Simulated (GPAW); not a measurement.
Planning a run of GPAW 26.7.0 on SnO (Pmn2_1). The input:

```python
import json
import numpy as np
from gpaw.mpi import world
from ase import Atoms
from gpaw import GPAW, PW, FermiDirac

atoms = Atoms(['Sn', 'Sn', 'O', 'O'],
    cell=[[3.3550050000, 0.0000000000, 0.0000000000],
      [0.0000000000, 5.6741040000, 0.0000000000],
      [0.0000000000, 0.0000000000, 4.3486291000]],
    scaled_positions=[[0.0000000000, 0.2319090000, 0.5131440000],
      [0.5000000000, 0.7680910000, 0.0131440000],
      [0.0000000000, 0.8912500000, 0.7368570000],
      [0.5000000000, 0.1087500000, 0.2368570000]],
    pbc=(True, True, True))
calc = GPAW(mode=PW(600),
    xc='LDA',
    kpts={'size': (8, 4, 6), 'gamma': True},
    occupations=FermiDirac(0.001),
    nbands=-8,
    convergence={'density': 1e-6, 'bands': -3},
    maxiter=100,
    txt='gs.txt')
atoms.calc = calc
res = {'energy': atoms.get_potential_energy(), 'forces': atoms.get_forces(), 'stress': atoms.get_stress()}
kpts = calc.get_ibz_k_points()
res['kpts'] = kpts
res['eigenvalues'] = [calc.get_eigenvalues(kpt=k) for k in range(len(kpts))]
res['n_electrons'] = calc.get_number_of_electrons()
calc.write('gs.gpw')

if world.rank == 0:
    with open('result.json', 'w') as f:
        json.dump(res, f, default=lambda x: x.tolist())
```

```sh
mpirun -n 4 gpaw python run.py
```

How long will it take on 4 MPI ranks of Arm Neoverse V1, shared host, and how much memory?

It took 31 s; on shared hardware allow 15 s to 61 s. Peak host memory was 0.8 GiB.

[Paths, hosts, dates, memory and timing lines, banners, echoed tables and standing remarks are left out of the program output.]

[Logs are printed without paths, hosts, clocks, repeated set-up lines and the standing remarks that a program may print on its own settings, such as how far it seeks lower states.]

[Runs of the session that timed out or met a known fault of the program may be left out.]

[Hosts, paths, dates, database ids (printed as entryN), source tags and the programs' standing remarks are cut or masked in the printed files.]
